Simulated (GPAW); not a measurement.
Planning a run of GPAW 26.7.0 on CsGeCl3 (R3m). The input:

```python
import json
import numpy as np
from gpaw.mpi import world
from gpaw.response.g0w0 import G0W0

gw = G0W0('full.gpw',
    filename='gw',
    kpts=[0, 12],
    bands=(15, 19),
    ecut=65,
    nbands=193,
    integrate_gamma='WS',
    ppa=True)
gw.calculate()
res = {mode: {k: v for k, v in r.items() if k != 'sigma_eskwn'}
       for mode, r in gw.all_results.items()}

if world.rank == 0:
    with open('result.json', 'w') as f:
        json.dump(res, f, default=lambda x: x.tolist())
```

```sh
mpirun -n 4 gpaw python run.py
```

The stored states that it reads are on a 4×4×4 mesh. The structure is trigonal, space group R3m (No. 160). Conventional cell: a = 7.694 Å, b = 7.694 Å, c = 9.535 Å, α = 90.00°, β = 90.00°, γ = 120.00°. Nearest to Cs lie 12 Cl at 3.86 to 3.90 Å. Ge has 3 Cl at 2.37 Å nearest. Nearest to Cl lie 2 Ge at 2.37 to 3.10 Å and 4 Cs at 3.86 to 3.90 Å. Farther neighbours and most contacts between anions are not listed.

How long will it take on 4 MPI ranks of Arm Neoverse V1, shared host, and how much memory?

It took 3.2 min; on shared hardware allow 95 s to 6.4 min. Peak host memory was 1.7 GiB.

The screening grows as filled bands × empty bands × pairs of k points, times the square of the screening basis for the matrix.

[Paths, hosts, dates, memory and timing lines, banners, echoed tables and standing remarks are left out of the program output.]

[Logs are printed without paths, hosts, clocks, repeated set-up lines and the standing remarks that a program may print on its own settings, such as how far it seeks lower states.]

[Runs of the session that timed out or met a known fault of the program may be left out.]

[Hosts, paths, dates, database ids (printed as entryN), source tags and the programs' standing remarks are cut or masked in the printed files.]
